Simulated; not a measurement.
**F_i (void) (0) in a 54-atom cell of BP (F-43m)**

Aim: the structure, spin and electronic states of F_i (void) in BP (F-43m) with charge 0. The model is a cell of 54 host atoms with 1 F put in.

Method: plane-wave PAW DFT, r2SCAN; relaxation and single points of a defect supercell.

## (1) The structure

The cell holds 55 atoms: 27 B, 27 P and 1 F. Cell: a = 9.623 Å, b = 9.623 Å, c = 9.623 Å, α = 60.0°, β = 60.0°, γ = 60.0°. It derives from BP (space group F-43m). Nearest the centre at fractional (0.750, 0.083, 0.750): F55 at 0.00 Å, B41 at 1.96 Å, B5 at 1.96 Å, B37 at 1.96 Å, B47 at 1.96 Å, P52 at 2.27 Å, P36 at 2.27 Å, P54 at 2.27 Å.

Coordinates:

```xyz
55
Lattice="0.0000 6.8046 6.8046 6.8046 0.0000 6.8046 6.8046 6.8046 0.0000" Properties=species:S:1:pos:R:3 pbc="T T T"
B     0.0000    0.0000    0.0000
P     3.4023    3.4023    3.4023
B     2.2682    2.2682    0.0000
P     5.6705    5.6705    3.4023
B     4.5364    4.5364    0.0000
P     7.9386    7.9386    3.4023
B     2.2682    0.0000    2.2682
P     5.6705    3.4023    5.6705
B     4.5364    2.2682    2.2682
P     7.9386    5.6705    5.6705
B     6.8046    4.5364    2.2682
P    10.2068    7.9386    5.6705
B     4.5364    0.0000    4.5364
P     7.9386    3.4023    7.9386
B     6.8046    2.2682    4.5364
P    10.2068    5.6705    7.9386
B     9.0727    4.5364    4.5364
P    12.4750    7.9386    7.9386
B     0.0000    2.2682    2.2682
P     3.4023    5.6705    5.6705
B     2.2682    4.5364    2.2682
P     5.6705    7.9386    5.6705
B     4.5364    6.8046    2.2682
P     7.9386   10.2068    5.6705
B     2.2682    2.2682    4.5364
P     5.6705    5.6705    7.9386
B     4.5364    4.5364    4.5364
P     7.9386    7.9386    7.9386
B     6.8046    6.8046    4.5364
P    10.2068   10.2068    7.9386
B     4.5364    2.2682    6.8046
P     7.9386    5.6705   10.2068
B     6.8046    4.5364    6.8046
P    10.2068    7.9386   10.2068
B     9.0727    6.8046    6.8046
P    12.4750   10.2068   10.2068
B     0.0000    4.5364    4.5364
P     3.4023    7.9386    7.9386
B     2.2682    6.8046    4.5364
P     5.6705   10.2068    7.9386
B     4.5364    9.0727    4.5364
P     7.9386   12.4750    7.9386
B     2.2682    4.5364    6.8046
P     5.6705    7.9386   10.2068
B     4.5364    6.8046    6.8046
P     7.9386   10.2068   10.2068
B     6.8046    9.0727    6.8046
P    10.2068   12.4750   10.2068
B     4.5364    4.5364    9.0727
P     7.9386    7.9386   12.4750
B     6.8046    6.8046    9.0727
P    10.2068   10.2068   12.4750
B     9.0727    9.0727    9.0727
P    12.4750   12.4750   12.4750
F     5.6705   10.2068    5.6705
```

Screening for the image-charge correction: ε∞ = 9.31, ε0 = 9.42, computed on the host (DFPT, PBEsol, on the r2SCAN cell), and a cell off the functional's own equilibrium shifts the ionic part.

The cell's shortest repeat is 9.6 Å.

The total moment is held at 1 μB.

## (2) Relaxation, r2SCAN

Random displacements of about 0.05 Å break the site symmetry at the start, so that the relaxation can reach a distorted minimum if there is one. Forces are taken on a 2×2×2 shifted mesh. The electron count is odd, so at least one spin is unpaired; this run locks the moment at 1 μB.

q0_M1.relax/input.yaml reads:

```yaml
crystal:
  lattice:
    - [0.0, 2.26818541, 2.26818541]
    - [2.26818541, 0.0, 2.26818541]
    - [2.26818541, 2.26818541, 0.0]
  atoms:
    - { symbol: B, position: [0.0, 0.0, 0.0] }
    - { symbol: P, position: [0.75, 0.75, 0.75] }
  supercell: [3, 3, 3]
  defects: [{ interstitial: { symbol: F, position: [0.75, 0.083333, 0.75] } }]
basis:
  ecutwfc: 500
  xc_grid: 2
hamiltonian:
  xc: r2scan
  pseudopotentials: { kind: paw, paw: { folder: soft_1 } }
kpoints:
  mp_grid: { grid: [2, 2, 2], shift: [0.5, 0.5, 0.5] }
magnetization:
  spin_polarized: true
  initial_magnetization: 1
  spin_locking: { lock_magnetization: hard }
scf:
  occupations: { method: fixed }
  max_iter: 60
output:
  forces: true
  charged_corrections: { epsilon: 9.31, static_epsilon: 9.42 }
relax:
  f_tol: 0.02
  max_steps: 80
  random_displacement: { amplitude: 0.05, seed: 8639 }
checkpoint:
  write: "../q0_M1.relax.run"
  compress: false
  write_wavefunctions: true
  write_every: 100000
```

Started as:

```sh
$ dft run input.yaml --threads 4 --pin off --max-ram 7536MiB --backend cpu --events-out ev --progress --plain --runs-dir out
```

Numbers of over 12 decimals in the logs are rounded to 6 here.

What it wrote:

```text
[... repeated set-up lines and file paths are left out, and long positions are rounded to six places ...]
Warning: This run holds its total moment fixed (magnetization.spin_locking.lock_magnetization: hard) and mixes its density by anderson or broyden (scf.mixing.algorithm, typed or taken by auto). [...]
Engine: dft, aarch64-unknown-linux-gnu
Pseudopotentials: kind: paw
Pseudopotential: B, paw, valence charge 3, recommended cutoff 500 eV (meta_gga), soft_1/B.paw
Pseudopotential: P, paw, valence charge 5, recommended cutoff 500 eV (meta_gga), soft_1/P.paw
Pseudopotential: F, paw, valence charge 7, recommended cutoff 500 eV (meta_gga), soft_1/F.paw
Functional definition: r2SCAN
  parameter k0 = 0.174
  parameter k1 = 0.065
  parameter a1 = 4.9479
  exchange = r2scan_x(k0 = k0, k1 = k1, a1 = a1)
  correlation = r2scan_c
Crystal: 55 atoms, lattice volume = 630.129 Å³
Basis set: ecut = 500 eV, 16049 PW (Γ), exchange–correlation on 144×144×144 points (8 copies of the dense FFT grid, shifted against one another)
Bands: 167, of which v1, the nominal top of the filled ones, is band 112 counted from 1 (111 counted from 0)
Symmetry: 1 space group operations
k-points: 4 of 8 (time reversal used)
Non-local potential: B, projectors of the file, l = 0: 2, l = 1: 2, l = 2: 1
Non-local potential: P, projectors of the file, l = 0: 2, l = 1: 2, l = 2: 1
Non-local potential: F, projectors of the file, l = 0: 2, l = 1: 2, l = 2: 1
PAW form: soft (Blöchl's): semilocal exchange-correlation on the pseudo side does not see the compensation charge
PAW frozen core: B, regenerated for the run's functional (the file was generated under x = pbe(κ = 0.804, μ = 0.219515), c = pbe(β = 0.066725))
PAW frozen core: P, regenerated for the run's functional (the file was generated under x = pbe(κ = 0.804, μ = 0.219515), c = pbe(β = 0.066725))
PAW frozen core: F, regenerated for the run's functional (the file was generated under x = pbe(κ = 0.804, μ = 0.219515), c = pbe(β = 0.066725))
PAW one-centre angular grid: B, 302 points (default); XC on 223 of its mesh's 2233 points in the sphere
PAW one-centre angular grid: P, 302 points (default); XC on 160 Gauss nodes
PAW one-centre angular grid: F, 302 points (default); XC on 160 Gauss nodes
Initial density: superposition of atomic densities (chi_scale 0.1, normalization cell, long waves 5 % of neutral atoms (reshape's long-wave potential 1.05 eV rms, cloud 1.41 Å wide))
Starting moments: Σ|m| = 1 μB on 55 of 55 sites
Initial wavefunctions: pseudopotential atomic-orbital guess
Functional: x = r2scan, c = r2scan; τ floored in thin density (d = 2e-4 eV/Å³)
SCF iter   1: F=—  HF=-25595.139313 eV  |F-HF|=—  |Δ(HF+E_count)|=         —  Δρ=9.51e-2 (↑9.51e-2 ↓9.50e-2)  dr2=4.15e2  dr2_τ=2.97e0  dr2_m=2.61e-3  M=1.000 μB ∫|m|=1.000 μB  β_m=1.20  ethr=3.10e-3  ⟨swp⟩=6.0  Hψ=4916  notcnv=0  defer=422
preconditioner: auto → Resta (q_TF=auto, 2.295 Å⁻¹)  ε∞=4.6  [insulator: Δε(μ)=0.019 eV  Ē_g=11.723 eV  n_scr=136 (ndim 8)  ℏωp=22.1 eV  f_vac=0.000  ε∞_Penn≈4.6]
spin=Collinear: Resta preconditioning applied to the charge; magnetization (m = ρ↑ − ρ↓) channel mixes plain (no charge-response kernel on spin).
SCF iter   2: F=—  HF=-25558.707520 eV  |F-HF|=—  |Δ(HF+E_count)|=    3.64e1  Δρ=4.46e-2 (↑4.46e-2 ↓4.38e-2)  dr2=3.60e1  dr2_τ=1.28e0  dr2_m=7.10e-3  M=1.000 μB ∫|m|=1.006 μB  β_m=1.20  ethr=3.10e-3  ⟨swp⟩=4.8  Hψ=5416  notcnv=0  defer=418  κ⁻¹=1.0e0(r=1)
SCF iter   3: F=—  HF=-25553.508744 eV  |F-HF|=—  |Δ(HF+E_count)|=    5.20e0  Δρ=2.77e-2 (↑2.77e-2 ↓2.73e-2)  dr2=1.57e1  dr2_τ=8.26e-2  dr2_m=4.61e-4  M=1.000 μB ∫|m|=1.045 μB  β_m=1.20  ethr=3.10e-3  ⟨swp⟩=2.1  Hψ=2328  notcnv=0  defer=409  κ⁻¹=8.0e-3(r=2)
SCF iter   4: F=—  HF=-25551.822334 eV  |F-HF|=—  |Δ(HF+E_count)|=    1.69e0  Δρ=1.60e-2 (↑1.15e-2 ↓1.60e-2)  dr2=4.46e0  dr2_τ=4.13e-2  dr2_m=5.52e-2  M=1.000 μB ∫|m|=1.113 μB  β_m=1.20  ethr=3.10e-3  ⟨swp⟩=4.5  Hψ=2409  notcnv=0  defer=404  κ⁻¹=1.6e-3(r=3)
SCF iter   5: F=—  HF=-25551.332374 eV  |F-HF|=—  |Δ(HF+E_count)|=   4.90e-1  Δρ=7.32e-3 (↑7.32e-3 ↓4.99e-3)  dr2=6.36e-1  dr2_τ=1.04e-2  dr2_m=5.52e-2  M=1.000 μB ∫|m|=1.087 μB  β_m=1.20  ethr=2.00e-3  ⟨swp⟩=2.4  Hψ=1515  notcnv=0  defer=422  κ⁻¹=9.6e-4(r=4)
SCF iter   6: F=—  HF=-25551.365879 eV  |F-HF|=—  |Δ(HF+E_count)|=   3.35e-2  Δρ=2.74e-3 (↑2.74e-3 ↓2.72e-3)  dr2=2.22e-1  dr2_τ=9.72e-4  dr2_m=5.83e-4  M=1.000 μB ∫|m|=1.070 μB  β_m=1.20  ethr=2.85e-4  ⟨swp⟩=2.2  Hψ=2251  notcnv=0  defer=428  κ⁻¹=3.2e-4(r=5)
SCF iter   7: F=—  HF=-25551.366754 eV  |F-HF|=—  |Δ(HF+E_count)|=   8.75e-4  Δρ=2.16e-3 (↑2.16e-3 ↓1.07e-3)  dr2=6.41e-2  dr2_τ=1.09e-3  dr2_m=3.25e-3  M=1.000 μB ∫|m|=1.064 μB  β_m=1.20  ethr=9.96e-5  ⟨swp⟩=2.0  Hψ=1924  notcnv=0  defer=428  κ⁻¹=3.0e-5(r=6)
SCF iter   8: F=—  HF=-25551.369977 eV  |F-HF|=—  |Δ(HF+E_count)|=   3.22e-3  Δρ=5.63e-4 (↑5.37e-4 ↓5.63e-4)  dr2=5.13e-3  dr2_τ=1.02e-4  dr2_m=1.97e-5  M=1.000 μB ∫|m|=1.065 μB  β_m=1.20  ethr=2.88e-5  ⟨swp⟩=3.0  Hψ=1898  notcnv=0  defer=428  κ⁻¹=3.5e-6(r=7)
SCF iter   9: F=—  HF=-25551.370926 eV  |F-HF|=—  |Δ(HF+E_count)|=   9.49e-4  Δρ=3.29e-4 (↑3.29e-4 ↓3.18e-4)  dr2=1.31e-3  dr2_τ=3.51e-5  dr2_m=5.77e-6  M=1.000 μB ∫|m|=1.065 μB  β_m=1.20  ethr=2.30e-6  ⟨swp⟩=3.0  Hψ=2080  notcnv=0  defer=428  κ⁻¹=8.0e-7(r=8)
SCF iter  10: F=—  HF=-25551.371774 eV  |F-HF|=—  |Δ(HF+E_count)|=   8.48e-4  Δρ=1.04e-4 (↑8.43e-5 ↓1.04e-4)  dr2=1.11e-4  dr2_τ=2.22e-6  dr2_m=8.94e-6  M=1.000 μB ∫|m|=1.065 μB  β_m=1.20  ethr=5.89e-7  ⟨swp⟩=2.1  Hψ=1748  notcnv=0  defer=428  κ⁻¹=2.3e-6(r=8)
SCF iter  11: F=—  HF=-25551.371835 eV  |F-HF|=—  |Δ(HF+E_count)|=   6.10e-5  Δρ=4.14e-5 (↑3.80e-5 ↓4.14e-5)  dr2=3.10e-5  dr2_τ=3.44e-7  dr2_m=3.10e-7  M=1.000 μB ∫|m|=1.064 μB  β_m=1.20  ethr=4.97e-8  ⟨swp⟩=2.9  Hψ=1860  notcnv=0  defer=428  κ⁻¹=7.6e-7(r=8)
SCF iter  12: F=—  HF=-25551.371841 eV  |F-HF|=—  |Δ(HF+E_count)|=   5.67e-6  Δρ=1.79e-5 (↑1.29e-5 ↓1.79e-5)  dr2=2.72e-6  dr2_τ=9.97e-8  dr2_m=3.22e-7  M=1.000 μB ∫|m|=1.064 μB  β_m=1.20  ethr=4.48e-9  ⟨swp⟩=5.0  Hψ=3656  notcnv=0  κ⁻¹=1.8e-6(r=8)
SCF iter  13: F=-25551.371842 eV  HF=-25551.371842 eV  |F-HF|=1.49e-7  |Δ(HF+E_count)|=   9.18e-7  Δρ=5.60e-6 (↑5.31e-6 ↓5.60e-6)  dr2=3.90e-7  dr2_τ=2.73e-8  dr2_m=1.39e-8  M=1.000 μB ∫|m|=1.064 μB  ethr=1.22e-9  ⟨swp⟩=4.1  Hψ=3149  notcnv=0
SCF 1 converged in 13 iterations: F = -25551.371842 eV  dr2 = 3.90e-7
  greatest PAW one-centre occupation: 0.951 electrons in one spin orbital (limit 2), on the F atom at site 54 (counted from 0), in its partial waves of l = 0
[...]
SCF iter   1: F=—  HF=-25553.527580 eV  |F-HF|=—  |Δ(HF+E_count)|=         —  Δρ=5.72e-4 (↑3.87e-4 ↓5.72e-4)  dr2=7.08e-3  dr2_τ=2.90e-3  dr2_m=1.46e-4  M=1.000 μB ∫|m|=1.079 μB  β_m=1.20  ethr=5.33e-5  ⟨swp⟩=4.8  Hψ=2665  notcnv=0  defer=427
SCF iter   2: F=—  HF=-25553.530038 eV  |F-HF|=—  |Δ(HF+E_count)|=   2.46e-3  Δρ=2.79e-4 (↑2.79e-4 ↓2.71e-4)  dr2=2.54e-3  dr2_τ=1.08e-5  dr2_m=8.60e-6  M=1.000 μB ∫|m|=1.079 μB  β_m=1.20  ethr=3.18e-6  ⟨swp⟩=2.1  Hψ=2306  notcnv=0  defer=428  κ⁻¹=1.0e0(r=1)
SCF iter   3: F=—  HF=-25553.529561 eV  |F-HF|=—  |Δ(HF+E_count)|=   4.77e-4  Δρ=1.55e-4 (↑1.53e-4 ↓1.55e-4)  dr2=6.67e-4  dr2_τ=3.64e-6  dr2_m=7.86e-7  M=1.000 μB ∫|m|=1.079 μB  β_m=1.20  ethr=1.14e-6  ⟨swp⟩=2.0  Hψ=1656  notcnv=0  defer=426  κ⁻¹=1.1e-1(r=2)
SCF iter   4: F=—  HF=-25553.529402 eV  |F-HF|=—  |Δ(HF+E_count)|=   1.59e-4  Δρ=5.16e-5 (↑5.16e-5 ↓5.15e-5)  dr2=5.26e-5  dr2_τ=5.96e-7  dr2_m=1.65e-7  M=1.000 μB ∫|m|=1.079 μB  β_m=1.20  ethr=2.99e-7  ⟨swp⟩=2.0  Hψ=1848  notcnv=0  defer=421  κ⁻¹=7.8e-3(r=3)
SCF iter   5: F=—  HF=-25553.529190 eV  |F-HF|=—  |Δ(HF+E_count)|=   2.12e-4  Δρ=3.00e-5 (↑3.00e-5 ↓2.95e-5)  dr2=1.64e-5  dr2_τ=1.14e-7  dr2_m=2.08e-8  M=1.000 μB ∫|m|=1.079 μB  β_m=1.20  ethr=2.36e-8  ⟨swp⟩=2.0  Hψ=1848  notcnv=0  defer=420  κ⁻¹=1.3e-3(r=4)
SCF iter   6: F=—  HF=-25553.529191 eV  |F-HF|=—  |Δ(HF+E_count)|=   6.79e-7  Δρ=1.05e-5 (↑9.38e-6 ↓1.05e-5)  dr2=1.32e-6  dr2_τ=2.28e-8  dr2_m=2.80e-8  M=1.000 μB ∫|m|=1.079 μB  β_m=1.20  ethr=7.35e-9  ⟨swp⟩=2.0  Hψ=1848  notcnv=0  defer=420  κ⁻¹=1.2e-4(r=5)
SCF iter   7: F=—  HF=-25553.529191 eV  |F-HF|=—  |Δ(HF+E_count)|=   2.78e-7  Δρ=5.40e-6 (↑5.40e-6 ↓5.25e-6)  dr2=4.60e-7  dr2_τ=5.71e-9  dr2_m=2.92e-9  M=1.000 μB ∫|m|=1.079 μB  β_m=1.20  ethr=5.92e-10  ⟨swp⟩=2.0  Hψ=1848  notcnv=0  defer=420  κ⁻¹=4.4e-5(r=6)
SCF iter   8: F=—  HF=-25553.529191 eV  |F-HF|=—  |Δ(HF+E_count)|=   1.12e-7  Δρ=1.90e-6 (↑1.82e-6 ↓1.90e-6)  dr2=5.09e-8  dr2_τ=1.16e-9  dr2_m=1.07e-9  M=1.000 μB ∫|m|=1.079 μB  β_m=1.20  ethr=4.48e-11  ⟨swp⟩=3.0  Hψ=4140  notcnv=0  κ⁻¹=8.1e-6(r=7)
SCF iter   9: F=-25553.529192 eV  HF=-25553.529192 eV  |F-HF|=3.47e-9  |Δ(HF+E_count)|=   2.38e-8  Δρ=9.63e-7 (↑9.63e-7 ↓9.45e-7)  dr2=1.04e-8  dr2_τ=2.57e-10  dr2_m=1.33e-10  M=1.000 μB ∫|m|=1.079 μB  ethr=2.28e-11  ⟨swp⟩=4.0  Hψ=3060  notcnv=0
SCF 6 converged in 9 iterations: F = -25553.529192 eV  dr2 = 1.04e-8
relax step   6: F+E_penalty+E_count = -25553.52919151 eV  Δ(F+E_penalty+E_count) = -1.772e-3 eV  max|allowed force component| = 1.995e-2 eV/Å  Δτ_max = 0.0151 Å  (9 SCF iters, accepted)
NSCF: frozen V_eff on 4 k-points
the band table was solved once a step of the walk had ended and its energy, with any forces and stress, was formed, with the checks that follow a solve (8158 applications of the Hamiltonian). They found nothing against the state; [...]
iter 1 solved again at ethr=4.68e-12 eV; its pass at ethr=3.10e-3 eV (dr2=1.04e-8 eV) is discarded
SCF iter   1: F=—  HF=-25553.529192 eV  |F-HF|=—  |Δ(HF+E_count)|=         —  Δρ=9.63e-7 (↑9.63e-7 ↓9.44e-7)  dr2=1.04e-8  dr2_τ=2.57e-10  dr2_m=1.34e-10  M=1.000 μB ∫|m|=1.079 μB  β_m=1.20  ethr=4.68e-12  ⟨swp⟩=1.0  Hψ=3736  notcnv=0
SCF iter   2: F=-25553.529192 eV  HF=-25553.529192 eV  |F-HF|=2.22e-9  |Δ(HF+E_count)|=   2.33e-9  Δρ=6.96e-7 (↑6.96e-7 ↓6.92e-7)  dr2=5.72e-9  dr2_τ=1.39e-10  dr2_m=6.63e-12  M=1.000 μB ∫|m|=1.079 μB  ethr=4.67e-12  ⟨swp⟩=2.0  Hψ=2260  notcnv=0
SCF 7 converged in 2 iterations: F = -25553.529192 eV  dr2 = 5.72e-9
NSCF: frozen V_eff on 4 k-points
the band table was solved once a step of the walk had ended and its energy, with any forces and stress, was formed, with the checks that follow a solve (4898 applications of the Hamiltonian). They found nothing against the state; [...]
SCF converged after 2 iterations
Stability not checked: this state was not tested for a lower state beside it, because the mixer in use, unlike msr1, does not test its closes by its own steps (another_mixer; see scf.mixing.algorithm and scf.lower_state_search)
Magnetization: 1.0000 μB (112.0000 up, 111.0000 down)
Absolute magnetization: 1.0797 μB (∫|ρ↑−ρ↓|, with the PAW one-centre terms)
Spin contamination: 0.0013 ħ² per cell (⟨S²⟩ above its minimum at these occupations)
Per-site moments (μB) at R_I (Å): [(0.00694923, 0.799027), (0.00805456, 0.803870), (0.0056854, 0.801496), [... 52 left out ...]
Free energy (F): -25553.529192 eV
Harris-Foulkes:  -25553.529192 eV  (|F-HF|=2.22e-9)
Internal energy: -25553.529192 eV  (E = F + TS)
E sigma→0 (E₀):  -25553.529192 eV
Fermi energy:    9.158702 (↑ 9.134750, ↓ 9.158702) eV
--- Per-component energies (eV) ---
  E_band       = 524.420027
  E_kinetic    = 3470.603368
  E_local      = -2480.451099  (includes V_loc(G=0)·N_el)
  E_nonlocal   = 1141.014296
  E_hartree    = 832.366243
  E_xc         = -2820.082160
  E_vxc        = -3058.964752  (∫ρ·V_xc dr)
  E_paw        = -17640.658024  (= ΣΔE_a)
  E_vpaw       = -353.923295  (= ΣTr[D̂ρ^β])
  E_aug_tail   = 0.000301  (compensation charges beyond the density's cutoff)
  E_vtau       = 141.408598  (kinetic-family band-sum trace: ∫τ·v_τ [+ j·A + Jᵃ·Aᵃ] dr)
  E_ewald      = -8053.340045
  E_core_change = -2.982072  (= ΣΔE_core)
  E_smearing   = -0.000000  (= −TS)
  E_closure    = -0.000000  (closes the sum)
  Σ components = -25553.529192   (vs F -25553.529192, Δ=0.00e0)
--- Forces (eV/Å), atoms counted from 1 ---
  atom   1  B      0.00029693    -0.00616714    -0.00647585
  atom   2  P     -0.00876543    -0.00003435    -0.00162876
  [... 2 atoms left out ...]
  atom   5  B      0.00069984    -0.00250390     0.00712816
  [... 16 atoms left out ...]
  atom  22  P     -0.01191820     0.00717585     0.00384251
  [... 1 atom left out ...]
  atom  24  P     -0.00918658    -0.00129795    -0.00059843
  [... 11 atoms left out ...]
  atom  36  P     -0.00956309     0.00151424     0.00172254
  atom  37  B      0.00652542    -0.00802528     0.00424283
  [... 3 atoms left out ...]
  atom  41  B      0.00232991    -0.00962873    -0.00605650
  [... 5 atoms left out ...]
  atom  47  B      0.01513817    -0.00889403     0.00677064
  [... 4 atoms left out ...]
  atom  52  P     -0.00660298     0.00217058     0.00254764
  [... 1 atom left out ...]
  atom  54  P     -0.00734509     0.01295952     0.00091417
  atom  55  F     -0.00859001    -0.00064683    -0.01433172
  max |Σ_I F_I| component: 9.23e-4 eV/Å
--- Band table (eV; the first three rows and the last of 8) ---
  k-point 0 ↑: bands = ["-16.7224", "-6.7990", "-5.7970", "-5.1986", [... 159 left out ...] "15.8280", "15.8360", "15.9768", "16.8891"]
  k-point 1 ↑: bands = ["-16.7224", "-6.4838", "-6.1203", "-5.7919", [... 159 left out ...] "15.8508", "15.8794", "15.9418", "15.9523"]
  [... further k-points left out ...]
--- Relaxed structure (6 steps of the walk, 6 accepted, 0 SCFs on fresh bases) ---
  F+E_penalty+E_count = -25553.52919151 eV   max|allowed force component| = 1.995e-2 eV/Å
  atoms:
    - { symbol: B, position: [0.001692, -0.002146, 0.001667] }
    - { symbol: P, position: [0.250441, 0.250609, 0.249941] }
    [... 2 atoms left out ...]
    - { symbol: B, position: [0.006370, -0.003282, 0.664532] }
    [... 16 atoms left out ...]
    - { symbol: P, position: [0.580166, 0.253619, 0.580081] }
    [... 1 atom left out ...]
    - { symbol: P, position: [0.576453, 0.255473, 0.922470] }
    [... 11 atoms left out ...]
    - { symbol: P, position: [0.580783, 0.914021, 0.919761] }
    - { symbol: B, position: [0.663604, -0.003381, 0.008580] }
    [... 3 atoms left out ...]
    - { symbol: B, position: [0.665101, -0.001871, 0.665196] }
    [... 5 atoms left out ...]
    - { symbol: B, position: [0.663506, 0.340848, 0.663942] }
    [... 4 atoms left out ...]
    - { symbol: P, position: [0.920468, 0.912950, 0.579752] }
    [... 1 atom left out ...]
    - { symbol: P, position: [0.922416, 0.908967, 0.923405] }
    - { symbol: F, position: [0.761649, 0.091559, 0.753507] }
```

The job ended after 7.1 min (4 threads of Arm Neoverse V1, shared host; peak memory 3.6 GiB; 28 min of CPU time).

Relaxation path:

| step | energy less that of the first step (eV) | largest force component (eV/Å) |
| --- | --- | --- |
| 1 | 0.0000 | 2.7457 |
| 2 | -1.6774 | 1.0893 |
| 3 | -2.1075 | 0.4571 |
| 4 | -2.1550 | 0.0818 |
| 5 | -2.1556 | 0.0692 |
| 6 | -2.1574 | 0.0200 |

The atoms that moved most (Å, from the sites as typed, ahead of the random displacement, the mean shift of all atoms taken out):

| atom | dx | dy | dz | length |
| --- | --- | --- | --- | --- |
| F55 | 0.077 | 0.099 | 0.132 | 0.182 |
| P40 | -0.009 | -0.017 | 0.093 | 0.095 |
| P54 | -0.009 | 0.081 | -0.017 | 0.083 |
| P24 | 0.074 | -0.011 | -0.013 | 0.076 |
| B37 | 0.033 | 0.034 | -0.048 | 0.067 |
| B47 | 0.030 | -0.044 | 0.026 | 0.059 |
| P52 | -0.052 | -0.002 | -0.003 | 0.052 |
| B5 | -0.039 | 0.025 | 0.017 | 0.050 |

The largest force component ends at 0.0200 eV/Å, within the tolerance of 0.02 eV/Å. The energy fell by 2.16 eV, counted from the randomly displaced start.

Neighbours of F55 at the end:

| atom | distance (Å) |
| --- | --- |
| B5 | 1.931 |
| B47 | 1.967 |
| B37 | 2.013 |
| B41 | 2.187 |
| P40 | 2.234 |
| P54 | 2.257 |
| P24 | 2.272 |
| P52 | 2.404 |
| P22 | 2.420 |
| P36 | 2.442 |

(Continued in part 2 of 2.)

[Logs are printed without paths, hosts, clocks, repeated set-up lines and the standing remarks that a program may print on its own settings, such as how far it seeks lower states.]

[Hosts, paths, dates, database ids (printed as entryN), source tags and the programs' standing remarks are cut or masked in the printed files.]

[A defect's name tells the site on which it was built; relaxed atoms can leave that site.]

[For some hosts the program warned that the k-mesh of the response run may be too coarse for force constants and the static dielectric constant; such warnings are not shown here.]
